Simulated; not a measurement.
# Optical response of a layer of MoSeS (model structure), part 2 of 2

A sheet has no bulk dielectric constant, so the results for MoSeS (model structure) are given per area. The cell was made here by substitution or stacking, whether or not such a phase is known.

DFT, PBE, plane-wave PAW, default files, scalar-relativistic, independent-particle optical response without local fields.

So far. Step 3 (Ground state and bands): There are states at the Fermi level within the smearing, so the occupations stay smeared and the carriers get a Drude term. The cell is left with forces up to 0.02 eV/Å after its relaxation.

## 4. Spectrum

The spectrum is a sum over vertical transitions between filled and empty bands at the fixed density, so many empty bands are needed.

This step: DFT, PBE, plane-wave PAW, default files, scalar-relativistic, independent-particle optical response without local fields.

Contents of input.yaml:

```yaml
crystal:
  lattice:
    - [3.2246179832, 2.8e-09, 0.0]
    - [1.6123089892, 2.7926010924, 0.0]
    - [0.0, 0.0, 30.1417896375]
  atoms:
    - { symbol: Mo, position: [0.3333333333, 0.3333333333, 0.3134917205] }
    - { symbol: Se, position: [0.6666666667, 0.6666666667, 0.3725875172] }
    - { symbol: S, position: [0.0, 0.0, 0.2623132711] }
  periodic: [true, true, false]
kpoints:
  mp_grid: { grid: [12, 12, 1] }
scf:
  occupations: { method: fermi_dirac, width: 0.1 }
hamiltonian:
  xc: pbe
  pseudopotentials: { kind: paw }
output:
  optics:
    e_range: [0, 12]
    de: 0.05
    sigma: 0.1
    drude_damping: 0.03
    nscf_kmesh: { grid: [24, 24, 1] }
    bands: { spectra_wanted_up_to: 12 }
```

Started as:

```console
dft run input.yaml --threads 4 --pin off --max-ram 8192MiB --backend cpu --events-out ev --progress --plain --runs-dir out
```

Numbers of over 12 decimals in the logs are rounded to 6 here.

The program printed:

```text
[...]
Crystal: 3 atoms, lattice volume = 271.429 Å³
Basis set: ecut = 420 eV, 5369 PW (Γ)
Bands: 22, of which v1, the nominal top of the filled ones, is band 18 counted from 1 (17 counted from 0)
Symmetry: 6 space group operations
[...]
k-points: 19 of 144 (time reversal used)
[...]
SCF iter   1: F=—  HF=-11328.781185 eV  |F-HF|=—  |Δ(HF+E_count)|=         —  Δρ=2.37e-3  dr2=1.33e-1  ethr=1.77e-3  ⟨swp⟩=12.2  Hψ=3236  notcnv=0
[...]
SCF iter  10: F=-11328.773338 eV  HF=-11328.773338 eV  |F-HF|=1.46e-11  |Δ(HF+E_count)|=  8.99e-10  Δρ=2.58e-8  dr2=2.32e-12  ethr=1.00e-12  ⟨swp⟩=6.5  Hψ=1524  notcnv=0
SCF 1 converged in 10 iterations: F = -11328.773338 eV  dr2 = 2.32e-12
[...]
WARN: output.optics: on 10 of the rows wanted, those up to 12.000 eV, the energy-loss function is not bounded in the bands left out, and is left empty along some axis. In full: what the bands over the 67 summed would add to eps1, eps2 and the energy-loss function is held between a lower and an upper bound (7 Lanczos steps). eps1, eps2 and their loss function (loss_summed_bands) are given on every row as the summed ba [...]
SCF converged after 10 iterations
Free energy (F): -11328.773338 eV
[...]
Internal energy: -11328.732518 eV  (E = F + TS)
E sigma→0 (E₀):  -11328.752928 eV
Entropy (-TS):   -0.040820 eV (-13.607 meV/atom)
Fermi energy:    -4.856239 eV
[...]
--- Band table (eV; the first three rows and the last of 19) ---
  k-point 0: bands = [... 14 lower, -7.9875, -5.8044, -5.6370, -5.6370, -4.5260, -4.5260, -1.5929, -1.5929]
  k-point 1: bands = [... 14 lower, -7.5770, -6.1853, -5.9030, -5.7660, -4.5324, -4.2954, -2.0339, -1.6653]
  k-point 2: bands = [... 14 lower, -7.6026, -7.0760, -6.2780, -5.8651, -4.5226, -4.0132, -2.5796, -1.7625]
  k-point 18: bands = [... 14 lower, -8.6160, -8.5958, -8.5783, -4.6016, -4.3838, -3.9785, -1.7643, -1.7636]
  the weakly bound empty levels are not read free of the cell's end (no_gap_told)
```

Elapsed: 58 s, on 4 threads of Intel Xeon Platinum 8375C at 2.90GHz (Ice Lake), shared host; peak memory 2.2 GiB.

Read-outs, printed or worked out from the files:

```
strongest absorbance peak                           : 5.347 eV
peak absorbance                                     : 18.22 %
bands summed                                        : 67
spectra valid up to                                 : 20.30 eV
program's estimate of the k-sum error in Im epsilon : 0.21 %
electrons in the f-sum                              : 20.96
```

The absorbance of the free sheet, E ∥ x or y has structure finer than the step of the table below, so its rows give means over 0.5 eV, whole bins alone (the curve runs from 0.3 to 12 eV). Peaks (eV: height): 1.50: 15.3, 3.95: 11.5, 4.40: 17.5, 5.35: 18.2, 7.00: 13.8, 9.05: 17.1, 10.80: 16.4.

Table of absorbance of the free sheet, E ∥ x or y by photon energy; means over each step:

```
photon energy (eV)  absorbance of the free sheet, E ∥ x or y (%)
               1.0                                          9.07
               1.5                                          14.0
               2.0                                          10.7
               2.5                                          7.54
               3.0                                          7.28
               3.5                                          8.76
               4.0                                          10.5
               4.5                                          15.2
               5.0                                          13.0
               5.5                                          15.6
               6.0                                          11.0
               6.5                                          9.06
               7.0                                          9.96
               7.5                                          6.90
               8.0                                          6.67
               8.5                                          7.28
               9.0                                          14.1
               9.5                                          11.0
              10.0                                          13.0
              10.5                                          15.0
              11.0                                          15.2
              11.5                                          12.5
```

The Im polarisability per area, E ∥ x or y has structure finer than the step of the table below, so its rows give means over 0.5 eV, whole bins alone (the curve runs from 0.3 to 12 eV). Peaks (eV: height): 1.25: 21.7, 4.40: 7.64, 5.35: 6.62, 9.05: 3.63.

The Im polarisability per area, E ∥ x or y by photon energy; means over each step:

```
photon energy (eV)  Im polarisability per area, E ∥ x or y (Å)
               1.0                                        15.5
               1.5                                        17.6
               2.0                                        9.55
               2.5                                        5.24
               3.0                                        4.11
               3.5                                        4.34
               4.0                                        4.61
               4.5                                        6.34
               5.0                                        4.73
               5.5                                        5.37
               6.0                                        3.28
               6.5                                        2.42
               7.0                                        2.51
               7.5                                        1.56
               8.0                                        1.41
               8.5                                        1.46
               9.0                                        2.90
               9.5                                        2.05
              10.0                                        2.37
              10.5                                        2.67
              11.0                                        2.60
              11.5                                        1.97
```

Table of Re polarisability per area, E ∥ x or y by photon energy:

```
photon energy (eV)  Re polarisability per area, E ∥ x or y (Å)
               0.5                                       -5.98
               1.0                                        8.75
               1.5                                       -1.31
               2.0                                       -2.08
               2.5                                       -2.98
               3.0                                       0.391
               3.5                                       0.488
               4.0                                       0.921
               4.5                                      -0.498
               5.0                                       0.482
               5.5                                       -2.09
               6.0                                       -2.23
               6.5                                       -1.05
               7.0                                       -1.07
               7.5                                      -0.967
               8.0                                      -0.797
               8.5                                       0.489
               9.0                                       0.342
               9.5                                      -0.411
              10.0                                      0.0134
              10.5                                      -0.595
              11.0                                       -1.31
              11.5                                       -1.36
              12.0                                       -1.52
```

## 5. What came out

* gap on the path: 0 eV
* strongest absorbance peak: 5.35 eV
* peak absorbance: 18.2 %

In words: At this level (PBE, independent particles) the MoSeS sheet is metallic or nearly so and absorbs 9.9 % of green light at normal incidence. In the base run the highest peak of the absorbance, the carriers’ rise at the lowest energies apart, is 18.2 % of normally incident light, at 5.35 eV (E ∥ x, up to 12 eV). The carriers' damping of 0.03 eV is typed, not computed; it shapes the response at the lowest energies. The run has no spin polarisation; magnetic order or correlation, untested here, could change the spectrum. In the base run the cell is 30.1 Å high, and the in-plane polarisability is (ε − 1) times that height over 4π; a run in another cell uses its own height. Bands touch or overlap by little at this level, so the carriers are few and their weight hangs on smearing, mesh and functional. The Fermi-Dirac width of 0.1 eV acts as an electron temperature of 1200 K in the carriers' term. Besides steps told in other documents, this task had 1 step that the program refused or didn't finish; those not told in a step above aren't shown.

[Logs are printed without paths, hosts, clocks, repeated set-up lines and the standing remarks that a program may print on its own settings, such as how far it seeks lower states.]

[Hosts, paths, dates, database ids (printed as entryN), source tags and the programs' standing remarks are cut or masked in the printed files.]
